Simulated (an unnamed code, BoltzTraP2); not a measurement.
# Band extrema and thermoelectric coefficients of SrAlGeH, part 2 of 4

Aim: where do the bands of SrAlGeH have their extrema, how heavy are electrons and holes, and what Seebeck coefficient follows?

unnamed code; DFT LDA, scalar-relativistic, plane waves, PAW.

So far, gap on the ground-state mesh (eV): step 2 (a first look on a coarse mesh) 0.669; step 3 (relaxing cell and atoms, k-mesh 9×9×6, smearing width 0.02 eV) 0.474; step 4 (relaxing cell and atoms, k-mesh 12×12×8, smearing width 0.02 eV) 0.541. The relaxed cell has a = 4.190, c = 4.757 Å (conventional setting).

### 5. Tighter thresholds

The runs that follow take small differences, which need a base closer to rest than an ordinary relaxation gives.

input.yaml

```yaml
crystal:
  lattice:
    - [4.1900835809, 0.0, 0.0]
    - [-2.0950417905, 3.628718825, 0.0]
    - [0.0, 0.0, 4.7566158815]
  atoms:
    - { symbol: Sr, position: [0.3333333333, 0.6666666667, 0.0065535984] }
    - { symbol: Al, position: [0.0, 0.0, 0.463637694] }
    - { symbol: Ge, position: [0.6666666667, 0.3333333333, 0.5626131719] }
    - { symbol: H, position: [0.0, 0.0, 0.0963935357] }
kpoints:
  mp_grid: { grid: [12, 12, 8] }
hamiltonian:
  xc: lda
scf:
  occupations: { method: fixed }
output:
  forces: true
  stress: true
  eigenvalues: true
relax:
  adjacent_minimum: "off"
  f_tol: 0.001
  max_steps: 60
  cell: { stress_tol: 0.01 }
```

The run is started by

```sh
$ dft run input.yaml --threads 2 --pin off --max-ram 5120MiB --backend cpu --events-out ev --progress --plain --runs-dir out
```

Numbers of over 12 decimals in the logs are rounded to 6 here.

What it wrote:

```text
[...]
Crystal: 4 atoms, lattice volume = 72.323 Å³
Basis set: ecut = 420 eV, 1401 PW (Γ)
Bands: 18, of which v1, the nominal top of the filled ones, is band 14 counted from 1 (13 counted from 0)
Symmetry: 6 space group operations
[...]
k-points: 131 of 1152 (time reversal used)
[...]
--- Relaxed structure (3 steps of the walk, 2 accepted, 1 SCFs on fresh bases) ---
[...]
cell:  # Å, volume = 72.3097 Å³
    - [4.189704, 2.8864810893991198e-11, 0]
    - [-2.094852, 3.628390, 0]
    - [0.0, 0, 4.756629]
  atoms:
    - { symbol: Sr, position: [0.333333, 0.666667, 0.00655247] }
    - { symbol: Al, position: [0, 0, 0.463593] }
    - { symbol: Ge, position: [0.666667, 0.333333, 0.562710] }
    - { symbol: H, position: [0, 0, 0.096343] }
[key lines of the parts left out:]
SCF converged after 8 iterations
Free energy (F): -8190.862991 eV
Fermi energy:    8.207639 eV
P = ⅓ Tr σ = 0.0022 GPa (0.022 kbar)
```

Wall time 25 s (2 threads of Intel Xeon Platinum 8488C (Sapphire Rapids), shared host); peak memory 0.55 GiB.

Little changed from the start: no atom moved by 0.005 Å and no cell edge by 0.1 %.

This step gave:

```yaml
pressure: 0.002186 GPa
gap_on_the_ground_state_mesh: 0.5410 eV
direct_gap_on_the_ground_state_mesh: 1.383 eV
```

### 6. Band mesh and path

Transport needs the bands over the whole zone. They are solved at fixed density on 18×18×12 points, with empty bands.

input.yaml

```yaml
crystal:
  lattice:
    - [4.1897043712, 0.0, 0.0]
    - [-2.0948521856, 3.6283904198, 0.0]
    - [0.0, 0.0, 4.7566292737]
  atoms:
    - { symbol: Sr, position: [0.3333333333, 0.6666666667, 0.006552472] }
    - { symbol: Al, position: [0.0, 0.0, 0.4635925064] }
    - { symbol: Ge, position: [0.6666666667, 0.3333333333, 0.5627097303] }
    - { symbol: H, position: [0.0, 0.0, 0.0963432913] }
kpoints:
  mp_grid: { grid: [12, 12, 8] }
  band_path:
    path:
      - [[0.0, 0.0, 0.0], [0.5, 0.0, 0.0], [0.33333333, 0.33333333, 0.0], [0.0, 0.0, 0.0], [0.0, 0.0, 0.5], [0.5, 0.0, 0.5], [0.33333333, 0.33333333, 0.5], [0.0, 0.0, 0.5]]
      - [[0.5, 0.0, 0.5], [0.5, 0.0, 0.0]]
      - [[0.33333333, 0.33333333, 0.5], [0.33333333, 0.33333333, 0.0]]
    npoints: 8
hamiltonian:
  xc: lda
scf:
  occupations: { method: gaussian, width: 0.01 }
  n_extra_bands: 10
output:
  eigenvalues: true
  boltztrap: { nscf_kmesh: [18, 18, 12] }
checkpoint:
  read: start.run
  write: ck
  compress: false
  write_wavefunctions: false
  write_every: 100000
```

What it wrote:

```text
[...]
Crystal: 4 atoms, lattice volume = 72.310 Å³
Basis set: ecut = 420 eV, 1401 PW (Γ)
Bands: 24, of which v1, the nominal top of the filled ones, is band 14 counted from 1 (13 counted from 0)
Symmetry: 6 space group operations
[...]
k-points: 131 of 1152 (time reversal used)
[...]
Stability of the state it starts from, as read at its close in the unpolarized treatment: not read negative (Ritz values of 1 − χ₀K, real part plus size of imaginary part, from 2.2 to 4.4, by its mixing steps under the symmetry group of the SCF that read it)
[...]
SCF iter   3: F=-8190.862991 eV  HF=-8190.862991 eV  |F-HF|=2.62e-10  |Δ(HF+E_count)|=  2.79e-10  Δρ=1.20e-6  dr2=4.72e-10  ethr=3.84e-12  ⟨swp⟩=1.0  Hψ=6814  notcnv=0
SCF 1 converged in 3 iterations: F = -8190.862991 eV  dr2 = 4.72e-10
[...]
NSCF: frozen V_eff on 75 k-points
[...]
SCF converged after 3 iterations
Free energy (F): -8190.862991 eV
[...]
Internal energy: -8190.862991 eV  (E = F + TS)
E sigma→0 (E₀):  -8190.862991 eV
Fermi energy:    8.477984 eV
[...]
--- Band table (eV; the first three rows and the last of 131) ---
  k-point 0: bands = [... 10 lower, 3.5417, 6.7022, 7.3392, 7.3392, 9.4409, 11.2764, 11.2764, 12.6057, ... 6 higher]
  k-point 1: bands = [... 10 lower, 3.2773, 6.9258, 7.3966, 7.3966, 9.5459, 10.8865, 10.8865, 12.3832, ... 6 higher]
  k-point 2: bands = [... 10 lower, 2.7044, 7.4193, 7.5502, 7.5502, 9.7864, 10.3556, 10.3556, 11.6704, ... 6 higher]
  k-point 130: bands = [... 10 lower, 1.9831, 4.1110, 5.1007, 6.8111, 10.4209, 12.1598, 13.3493, 13.3520, ... 6 higher]
```

Wall time 22 s (2 threads); peak memory 0.62 GiB.

The electronic bands at the labelled points (eV, zero at the Fermi level of the run; v1 is the highest filled band, c1 the lowest empty one):

```
    point     v4     v3     v2     v1    c1    c2    c3    c4
        Γ  -4.94  -1.78  -1.14  -1.14  0.96  2.80  2.80  4.13
  halfway  -5.53  -2.88  -1.59  -1.51  0.94  2.53  3.10  3.23
        M  -6.94  -3.55  -1.95  -1.12  0.31  2.02  2.64  2.84
  halfway  -6.83  -3.76  -2.74  -1.07  0.74  2.13  2.94  4.02
        K  -6.76  -4.23  -2.94  -1.11  0.65  2.54  3.48  4.99
  halfway  -5.71  -2.93  -2.30  -1.40  1.95  2.02  2.19  3.89
        Γ  -4.94  -1.78  -1.14  -1.14  0.96  2.80  2.80  4.13
  halfway  -5.77  -1.06  -0.93  -0.93  1.31  1.88  1.88  3.19
        A  -6.54  -0.66  -0.66  -0.27  1.26  1.43  1.43  2.33
  halfway  -6.00  -3.59  -1.76  -1.44  1.20  2.86  3.04  3.87
        L  -6.16  -4.57  -2.36  -2.02  1.06  3.17  4.62  4.62
  halfway  -6.29  -4.47  -2.96  -1.85  2.23  2.60  4.50  4.82
        H  -6.50  -4.37  -3.38  -1.67  1.94  3.68  4.87  4.87
  halfway  -5.91  -3.89  -2.32  -1.51  1.94  3.11  3.15  3.30
        A  -6.54  -0.66  -0.66  -0.27  1.26  1.43  1.43  2.33
jump to L  -6.16  -4.57  -2.36  -2.02  1.06  3.17  4.62  4.62
  halfway  -6.63  -4.00  -2.17  -1.55  0.34  2.71  3.52  4.19
        M  -6.94  -3.55  -1.95  -1.12  0.31  2.02  2.64  2.84
jump to H  -6.50  -4.37  -3.38  -1.67  1.94  3.68  4.87  4.87
  halfway  -6.65  -3.85  -3.75  -1.43  2.28  3.09  3.48  3.97
        K  -6.76  -4.23  -2.94  -1.11  0.65  2.54  3.48  4.99
```

On this path the gap is indirect, 0.53 eV, with the valence top at A and the conduction bottom between L and M. The least direct gap is 1.43 eV.

### 7. Locating the extrema

An extremum need not lie on a mesh point. Small steps around each candidate give slope and curvature, and a Newton step moves towards the true extremum.

input.yaml, the sections that differ from step 6:

```yaml
kpoints:
  mp_grid: { grid: [12, 12, 8] }
output:
  eigenvalues: true
  eigenstates:
    kpoints:
      - [0.0, 0.444444444, 0.166666667]
      - [0.032075015, 0.428406937, 0.166666667]
      - [0.0, 0.472222222, 0.166666667]
      - [0.0, 0.444444444, 0.203081874]
      - [0.022680461, 0.452746069, 0.166666667]
      - [0.022680461, 0.413462359, 0.166666667]
      - [0.022680461, 0.433104214, 0.192416107]
      - [0.022680461, 0.433104214, 0.140917226]
      - [0.0, 0.464086299, 0.192416107]
      - [0.0, 0.464086299, 0.140917226]
      - [-0.032075015, 0.460481952, 0.166666667]
      - [0.0, 0.416666667, 0.166666667]
      - [0.0, 0.444444444, 0.130251459]
      - [-0.022680461, 0.43614282, 0.166666667]
      - [-0.022680461, 0.47542653, 0.166666667]
      - [-0.022680461, 0.455784675, 0.140917226]
      - [-0.022680461, 0.455784675, 0.192416107]
      - [0.0, 0.424802589, 0.140917226]
      - [0.0, 0.424802589, 0.192416107]
# crystal, hamiltonian, scf, checkpoint: as in step 6
```

What it wrote:

```text
[...]
Crystal: 4 atoms, lattice volume = 72.310 Å³
Basis set: ecut = 420 eV, 1401 PW (Γ)
Bands: 24, of which v1, the nominal top of the filled ones, is band 14 counted from 1 (13 counted from 0)
Symmetry: 6 space group operations
[...]
k-points: 131 of 1152 (time reversal used)
[...]
SCF iter   3: F=-8190.862991 eV  HF=-8190.862991 eV  |F-HF|=2.62e-10  |Δ(HF+E_count)|=  2.79e-10  Δρ=1.20e-6  dr2=4.72e-10  ethr=3.84e-12  ⟨swp⟩=1.0  Hψ=6814  notcnv=0
SCF 1 converged in 3 iterations: F = -8190.862991 eV  dr2 = 4.72e-10
[...]
SCF converged after 3 iterations
Free energy (F): -8190.862991 eV
[...]
Internal energy: -8190.862991 eV  (E = F + TS)
E sigma→0 (E₀):  -8190.862991 eV
Fermi energy:    8.477984 eV
[...]
--- Band table (eV; the first three rows and the last of 131) ---
  k-point 0: bands = [... 10 lower, 3.5417, 6.7022, 7.3392, 7.3392, 9.4409, 11.2764, 11.2764, 12.6057, ... 6 higher]
  k-point 1: bands = [... 10 lower, 3.2773, 6.9258, 7.3966, 7.3966, 9.5459, 10.8865, 10.8865, 12.3832, ... 6 higher]
  k-point 2: bands = [... 10 lower, 2.7044, 7.4193, 7.5502, 7.5502, 9.7864, 10.3556, 10.3556, 11.6704, ... 6 higher]
  k-point 130: bands = [... 10 lower, 1.9831, 4.1110, 5.1007, 6.8111, 10.4209, 12.1598, 13.3493, 13.3520, ... 6 higher]
```

The job ended after 6.8 s (2 threads; peak memory 0.58 GiB; 13 s of CPU time).

### 8. Search between mesh points

input.yaml, the sections that differ from step 7:

```yaml
output:
  eigenvalues: true
  eigenstates:
    kpoints:
      - [0.0, 0.448887153, 0.186932729]
      - [0.010691672, 0.443541318, 0.186932729]
      - [0.0, 0.458146413, 0.186932729]
      - [0.0, 0.448887153, 0.199071131]
      - [0.007560154, 0.451654362, 0.186932729]
      - [0.007560154, 0.438559792, 0.186932729]
      - [0.007560154, 0.445107077, 0.195515875]
      - [0.007560154, 0.445107077, 0.178349582]
      - [0.0, 0.455434438, 0.195515875]
      - [0.0, 0.455434438, 0.178349582]
      - [-0.010691672, 0.454232989, 0.186932729]
      - [0.0, 0.439627894, 0.186932729]
      - [0.0, 0.448887153, 0.174794326]
      - [-0.007560154, 0.446119945, 0.186932729]
      - [-0.007560154, 0.459214515, 0.186932729]
      - [-0.007560154, 0.45266723, 0.178349582]
      - [-0.007560154, 0.45266723, 0.195515875]
      - [0.0, 0.442339868, 0.178349582]
      - [0.0, 0.442339868, 0.195515875]
# crystal, kpoints, hamiltonian, scf, checkpoint: as in step 7
```

What it wrote:

```text
[...]
Crystal: 4 atoms, lattice volume = 72.310 Å³
Basis set: ecut = 420 eV, 1401 PW (Γ)
Bands: 24, of which v1, the nominal top of the filled ones, is band 14 counted from 1 (13 counted from 0)
Symmetry: 6 space group operations
[...]
k-points: 131 of 1152 (time reversal used)
[...]
--- Band table (eV; the first three rows and the last of 131) ---
  k-point 0: bands = [... 10 lower, 3.5417, 6.7022, 7.3392, 7.3392, 9.4409, 11.2764, 11.2764, 12.6057, ... 6 higher]
  k-point 1: bands = [... 10 lower, 3.2773, 6.9258, 7.3966, 7.3966, 9.5459, 10.8865, 10.8865, 12.3832, ... 6 higher]
  k-point 2: bands = [... 10 lower, 2.7044, 7.4193, 7.5502, 7.5502, 9.7864, 10.3556, 10.3556, 11.6704, ... 6 higher]
  k-point 130: bands = [... 10 lower, 1.9831, 4.1110, 5.1007, 6.8111, 10.4209, 12.1598, 13.3493, 13.3520, ... 6 higher]
[key lines of the parts left out:]
SCF converged after 3 iterations
Free energy (F): -8190.862991 eV
Fermi energy:    8.477984 eV
```

Run time: 6.7 s. Hardware: 2 threads; peak memory 0.57 GiB.

### 9. Effective masses

Central differences along 13 directions give the curvature at each extremum. Two step lengths are used, which the caption names.

input.yaml, the sections that differ from step 8:

```yaml
output:
  eigenvalues: true
  eigenstates:
    kpoints:
      - [0.0, 0.449322799, 0.187042574]
      - [0.005334497, 0.44665555, 0.187042574]
      - [0.0, 0.453942609, 0.187042574]
      - [0.0, 0.449322799, 0.193098903]
      - [0.003772059, 0.450703468, 0.187042574]
      - [0.003772059, 0.44417007, 0.187042574]
      - [0.003772059, 0.447436769, 0.191325045]
      - [0.003772059, 0.447436769, 0.182760103]
      [... 204 more points cut here ...]
# crystal, kpoints, hamiltonian, scf, checkpoint: as in step 8
```

What it wrote:

```text
[...]
Crystal: 4 atoms, lattice volume = 72.310 Å³
Basis set: ecut = 420 eV, 1401 PW (Γ)
Bands: 24, of which v1, the nominal top of the filled ones, is band 14 counted from 1 (13 counted from 0)
Symmetry: 6 space group operations
[...]
k-points: 131 of 1152 (time reversal used)
[...]
SCF iter   3: F=-8190.862991 eV  HF=-8190.862991 eV  |F-HF|=2.62e-10  |Δ(HF+E_count)|=  2.79e-10  Δρ=1.20e-6  dr2=4.72e-10  ethr=3.84e-12  ⟨swp⟩=1.0  Hψ=6814  notcnv=0
SCF 1 converged in 3 iterations: F = -8190.862991 eV  dr2 = 4.72e-10
[...]
SCF converged after 3 iterations
Free energy (F): -8190.862991 eV
[...]
Internal energy: -8190.862991 eV  (E = F + TS)
E sigma→0 (E₀):  -8190.862991 eV
Fermi energy:    8.477984 eV
[...]
--- Band table (eV; the first three rows and the last of 131) ---
  k-point 0: bands = [... 10 lower, 3.5417, 6.7022, 7.3392, 7.3392, 9.4409, 11.2764, 11.2764, 12.6057, ... 6 higher]
  k-point 1: bands = [... 10 lower, 3.2773, 6.9258, 7.3966, 7.3966, 9.5459, 10.8865, 10.8865, 12.3832, ... 6 higher]
  k-point 2: bands = [... 10 lower, 2.7044, 7.4193, 7.5502, 7.5502, 9.7864, 10.3556, 10.3556, 11.6704, ... 6 higher]
  k-point 130: bands = [... 10 lower, 1.9831, 4.1110, 5.1007, 6.8111, 10.4209, 12.1598, 13.3493, 13.3520, ... 6 higher]
```

It took 14 s on 2 threads; peak memory 0.57 GiB.

This step gave:

- gap: 0.4663 eV
- least direct gap at the extrema: 1.427 eV

Principal masses from central differences at 0.008 and 0.03 1/Å; none where several bands meet, where no mass tensor could be fitted or where the gap at the point is too small for a parabola. Band extrema:

```
      band          point      k1      k2     k3  valleys in the zone  degeneracy  E - E_VBM (eV)  direct gap there (eV)  m1 (m_e)  m2 (m_e)  m3 (m_e)  DOS mass of one valley (m_e)  conductivity mass (m_e)  non-parabolicity (1/eV)
conduction  (0,0.45,0.19)       0  0.4493  0.187                    6           1          0.4663                  1.427     0.113     0.343     0.572                         0.281                    0.222                     0.57
conduction              K  0.3333  0.3333      0                    2           1           0.921                  1.764     0.197     0.997     0.998                         0.581                    0.424                        -
conduction              Γ       0       0      0                    1           1           1.233                  2.102     0.133     0.133     0.946                         0.256                    0.187                        -
   valence              A       0       0   -0.5                    1           1               0                  1.536     0.328     0.479     0.483                         0.423                    0.416                        -
```

Cartesian directions of the cell. Directional masses, by row:

```
      band          point  branch from the edge  offset from the edge (eV)  m along 100 (m_e)  m along 010 (m_e)  m along 001 (m_e)  m along 110 (m_e)  m along 101 (m_e)  m along 011 (m_e)  m along 111 (m_e)
conduction  (0,0.45,0.19)                     1                          0              0.113               0.43              0.426              0.179              0.179              0.342              0.204
conduction              K                     1                          0              0.998              0.998              0.197              0.998               0.33               0.33              0.424
conduction              Γ                     1                          0              0.133              0.133              0.948              0.133              0.233              0.233              0.186
   valence              A                     1                          0              0.478              0.471              0.323              0.478              0.391              0.389              0.423
```

The refined gap is 0.466 eV, 75 meV under the value on the ground-state mesh, which misses an extremum.

(Continued in part 3 of 4.)

[Launcher and loader lines and one remark on files are left out of these logs.]

[Logs are printed without paths, hosts, clocks, repeated set-up lines and the standing remarks that a program may print on its own settings, such as how far it seeks lower states.]

[Hosts, paths, dates, database ids (printed as entryN), source tags and the programs' standing remarks are cut or masked in the printed files.]
